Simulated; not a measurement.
## Screening in Sr2GaSbO6 (I4/m)

Wanted: ε∞ of Sr2GaSbO6 (I4/m) from perturbation theory, a sum over states and the RPA step of G0W0, with cost.

Method: linear response on LDA, plane waves, PAW.

This is a report of a sequence of runs, with most program output left out.

**1. The starting structure**

Symmetry: I4/m, No. 87, tetragonal system. Conventional cell: a = 5.595 Å, b = 5.595 Å, c = 8.106 Å, α = 90.00°, β = 90.00°, γ = 90.00°. Nearest to Sr lie 12 O at 2.61 to 3.07 Å. Nearest to Ga lie 6 O at 2.00 to 2.04 Å. Sb has 6 O at 2.01 Å nearest. O has 1 Ga at 2.00 Å and 1 Sb at 2.01 Å and 4 Sr at 2.61 to 3.07 Å nearest. Nearest to O lie 1 Sb at 2.01 Å and 1 Ga at 2.04 Å and 4 Sr at 2.80 Å. Farther neighbours and most contacts between anions are not listed.

The cell and positions are those that the Materials Project relaxed with its own functionals (PBE, PBE+U or r2SCAN), kept fixed. Spin-orbit coupling is left out unless a step names it.

**2. Response to a homogeneous field**

ε∞ sets how strongly the crystal screens. Perturbation theory gives it with local fields and without a sum over empty bands.

This step: dielectric response by perturbation theory, LDA, plane waves, PAW; PAW set soft_1.

input.yaml

```yaml
crystal:
  lattice:
    - [-2.797294, 2.797294, 4.052986]
    - [2.797294, -2.797294, 4.052986]
    - [2.797294, 2.797294, -4.052986]
  atoms:
    - { symbol: Sr, position: [0.75, 0.25, 0.5] }
    - { symbol: Sr, position: [0.25, 0.75, 0.5] }
    - { symbol: Ga, position: [0.0, 0.0, 0.0] }
    - { symbol: Sb, position: [0.5, 0.5, 0.0] }
    - { symbol: O, position: [0.791948, 0.708613, 0.500561] }
    - { symbol: O, position: [0.291387, 0.791948, 0.083335] }
    - { symbol: O, position: [0.708613, 0.208052, 0.916665] }
    - { symbol: O, position: [0.208052, 0.291387, 0.499439] }
    - { symbol: O, position: [0.747908, 0.747908, 0.0] }
    - { symbol: O, position: [0.252092, 0.252092, 0.0] }
kpoints:
  mp_grid: { grid: [6, 6, 6] }
hamiltonian:
  xc: lda
  pseudopotentials: { kind: paw, paw: { folder: soft_1 }, xc_functional: pbe }
scf:
  occupations: { method: fixed }
dielectric: {}
```

The run is started by

```console
> dft run input.yaml --threads 2 --pin off --max-ram 92160MiB --backend cuda --events-out ev --progress --plain --runs-dir out --devices 1 --max-vram 13GiB
```

Wall time 2.2 min (1 × NVIDIA H100 80GB HBM3 (shared by 6 runs) with 2 threads of AMD EPYC 7R13 (Zen 3), shared host); peak memory 3.3 GiB.

This step gave:

```
stated error of ε∞ : 0.025
```

One over ε∞ averages 0.21, somewhat under the quarter of exact exchange in PBE0.

High-frequency dielectric tensor:

```
4.72 0.00 0.00
0.00 4.72 0.00
0.00 0.00 4.73
```

Born effective charge (e), principal values of the symmetric part by kind of site:

| atom | atoms with these values | low | middle | high | mean |
| --- | --- | --- | --- | --- | --- |
| Sr1 | 2 | 2.48 | 2.48 | 2.65 | 2.54 |
| Ga3 | 1 | 3.82 | 3.82 | 3.99 | 3.88 |
| Sb4 | 1 | 4.65 | 4.65 | 4.69 | 4.67 |
| O5 | 4 | -3.26 | -1.79 | -1.75 | -2.26 |
| O9 | 2 | -3.42 | -1.72 | -1.72 | -2.28 |

In full for Sb4:

```
 4.65  0.50  0.00
-0.50  4.65  0.00
 0.00  0.00  4.69
```

**3. Independent-particle spectrum**

The independent-particle spectrum shows where the oscillator strength lies, before excitons and local fields.

This step: independent-particle optics on LDA, plane waves, PAW; PAW set soft_1.

input.yaml, as its differences from that of step 2:

```diff
@@ -23,2 +23,4 @@
   occupations: { method: fixed }
-dielectric: {}
+  n_extra_bands: 86
+output:
+  optics: { e_range: [0, 25], de: 0.1, sigma: 0.2 }
```

Run time: 45 s. Hardware: 1 × NVIDIA H100 80GB HBM3 (shared by 6 runs) with 2 threads; peak memory 2.5 GiB.

Numbers from this step:

```yaml
eps_infinity_without_local_fields_xx_yy_zz: 4.954, 4.954, 4.932
electrons_in_the_f_sum_xx_yy_zz: 57.60, 57.60, 57.57
bands_in_the_explicit_sum_the_static_value_is_completed_to_all_bands: 128
```

The sum gives ε∞ = 4.95 and 4.93 without local fields.

The ε₂ has structure finer than the step of the table below, so its rows give means over 1 eV, whole bins alone (the curve runs from 0 to 25 eV). Peaks (eV: height): xx=yy 7.9: 5.81, 12.9: 3.74, 17.3: 2.09, 22.3: 3.18; zz 7.6: 6.50, 12.8: 3.59, 22.1: 3.32.

Independent particles, no local fields, Gaussian width 0.2 eV. ε₂ against photon energy; means over each step:

```csv
photon energy (eV),xx=yy,zz
1,6.8e-4,0.00232
2,0.897,0.775
3,1.60,1.40
4,1.58,1.41
5,1.37,1.25
6,2.13,2.48
7,4.18,4.87
8,5.62,6.02
9,5.37,4.97
10,3.41,3.02
11,2.75,2.76
12,2.07,2.66
13,3.15,3.09
14,1.56,1.69
15,1.31,1.41
16,1.55,1.61
17,1.83,1.76
18,1.37,1.32
19,1.12,1.11
20,1.26,1.06
21,2.13,1.40
22,2.78,2.77
23,2.38,2.69
24,1.27,1.56
```

The loss function has structure finer than the step of the table below, so its rows give means over 1 eV, whole bins alone (the curve runs from 0 to 25 eV). Peaks (eV: height): xx=yy 11.7: 0.454, 14.3: 0.787, 18.0: 0.749, 24.3: 0.761; zz 14.4: 0.729, 16.1: 0.545, 18.3: 0.723, 24.3: 0.690.

Independent particles, no local fields, Gaussian width 0.2 eV. Loss function against photon energy; means over each step:

```
photon energy (eV)   xx=yy      zz
                 1  2.3e-5  8.4e-5
                 2  0.0263  0.0235
                 3  0.0606  0.0530
                 4  0.0660  0.0558
                 5  0.0553  0.0452
                 6  0.0589  0.0563
                 7  0.0802  0.0777
                 8   0.129   0.139
                 9   0.175   0.197
                10   0.293   0.321
                11   0.350   0.321
                12   0.379   0.315
                13   0.299   0.322
                14   0.645   0.600
                15   0.548   0.559
                16   0.455   0.513
                17   0.426   0.476
                18   0.658   0.685
                19   0.532   0.596
                20   0.352   0.487
                21   0.302   0.306
                22   0.327   0.276
                23   0.375   0.358
                24   0.676   0.556
```

Independent particles, no local fields, Gaussian width 0.2 eV. ε₁ against photon energy:

```
photon energy (eV)    xx=yy      zz
                 0     4.90    4.87
                 1     5.08    5.04
                 2     6.04    5.95
                 3     4.84    4.91
                 4     4.66    4.84
                 5     4.77    5.05
                 6     5.64    6.38
                 7     5.95    6.46
                 8     3.37    2.51
                 9     1.45   0.818
                10    0.322   0.539
                11    0.637    1.05
                12     1.01    1.24
                13    0.278  -0.104
                14  -0.0698  -0.107
                15    0.871   0.813
                16    0.988   0.642
                17     1.10   0.918
                18    0.366   0.404
                19    0.927   0.866
                20     1.46    1.03
                21     1.71    1.64
                22     1.08    1.59
                23   -0.798  -0.473
                24   -0.531  -0.806
                25   -0.719   -1.03
```

**4. RPA screening from the G0W0 run**

Now the one-shot GW correction: screening in the RPA, then the self-energy of the levels asked for. This step takes PAW set soft_1 files.

This step: G0W0 on LDA, plane waves, PAW; PAW set soft_1.

input.yaml, as its differences from that of step 3:

```diff
@@ -17,3 +17,3 @@
 kpoints:
-  mp_grid: { grid: [6, 6, 6] }
+  mp_grid: { grid: [4, 4, 4] }
 hamiltonian:
@@ -23,4 +23,7 @@
   occupations: { method: fixed }
-  n_extra_bands: 86
-output:
-  optics: { e_range: [0, 25], de: 0.1, sigma: 0.2 }
+gw:
+  n_empty_bands: 582
+  ecut_chi: 160.0
+  qp_bands: [v3, c3]
+  qp_kpoints: band_edges
+  screening: { model: contour_deformation }
```

Run time: 44 s. Hardware: 1 × NVIDIA H100 80GB HBM3 (shared by 6 runs) with 2 threads; peak memory 2.6 GiB; 71 s of CPU time.

This step gave:

```yaml
bands_summed: 624
rpa_eps_infinity_on_this_mesh_eigenvalues: 4.664, 4.676, 4.676
plane_waves_in_the_screening_matrix: 577
g0w0_gap_on_the_mesh: 2.712 eV
k_of_the_valence_top: -0.5, -0.5, -0.5
k_of_the_conduction_bottom: 0, 0, 0
starting_gap_on_the_mesh: 1.208 eV
least_direct_g0w0_gap_on_the_computed_points: 2.716 eV
```

The gap on the mesh goes from 1.21 eV to 2.71 eV, a correction of +1.50 eV, though a band edge has moved to another state.

Mean over the mesh in bins of 0.25 1/Å. Static inverse dielectric function, diagonal against length of q+G:

```csv
length of q+G (Å⁻¹),"static inverse dielectric function, diagonal"
0.34,0.249
0.50,0.275
0.76,0.332
0.99,0.386
1.23,0.444
1.49,0.504
1.75,0.561
2.01,0.613
2.26,0.660
2.51,0.703
2.75,0.741
3.01,0.776
3.25,0.804
3.50,0.829
3.75,0.851
3.99,0.869
4.25,0.886
4.50,0.901
4.76,0.914
5.00,0.926
5.25,0.937
5.50,0.947
5.75,0.956
6.00,0.963
6.25,0.969
6.43,0.973
```

**5. The values together**

Times are wall times on 1 × NVIDIA H100 80GB HBM3 (shared by 6 runs) with 2 threads of AMD EPYC 7R13 (Zen 3), shared host, good to a factor of about two.

| method | mesh | ε∞, low | middle | high | mean | time |
| --- | --- | --- | --- | --- | --- | --- |
| perturbation theory (local fields and xc kernel) | 6×6×6 (response on 216 points) | 4.72 | 4.72 | 4.73 | 4.73 | 2.2 min |
| sum over states (no local fields) | 6×6×6 | 4.93 | 4.95 | 4.95 | 4.95 | 45 s |
| RPA with local fields, on the GW mesh | 4×4×4 | 4.66 | 4.68 | 4.68 | 4.67 | 44 s |

**6. Summary of results**

```
perturbation theory (local fields and xc kernel) : 4.72, 4.72, 4.73
sum over states (no local fields)                : 4.93, 4.95, 4.95
RPA with local fields, on the GW mesh            : 4.66, 4.68, 4.68
```

**Reading.** Mean Born effective charge: Sr1 2.54, Ga3 3.88, Sb4 4.67, O5 -2.26, O9 -2.28 e. The most distinct maxima of the ε₂ (xx=yy) lie at 7.9, 12.9, 17.3 and 22.3 eV, the highest at 7.9 eV. Distinct peaks of the loss function (xx=yy) stand at 11.7, 14.3, 18.0 and 24.3 eV; the one at 14.3 eV is strongest. The sum without local fields gives 4.95 in the mean against 4.73 by perturbation theory; local fields lower ε∞ and the xc kernel gives part of it back, though the sum also carries the error of its own mesh. The RPA values on the 4×4×4 mesh average 0.99 times those of perturbation theory (means 4.67 and 4.73). Without the xc kernel RPA should lie a little lower, and the mean does, by little. LDA usually puts the gap too low, which tends to raise ε∞. Ions are clamped, so the lattice part of the static constant is not in these numbers.

[Paths, hosts, dates, memory and timing lines, banners, echoed tables and standing remarks are left out of the program output.]

[Logs are printed without paths, hosts, clocks, repeated set-up lines and the standing remarks that a program may print on its own settings, such as how far it seeks lower states.]

[Runs of the session that timed out or met a known fault of the program may be left out.]

[Cells called generated may have been cut or substituted from an entry of the Crystallography Open Database or the Materials Project.]

[Hosts, paths, dates, database ids (printed as entryN), source tags and the programs' standing remarks are cut or masked in the printed files.]
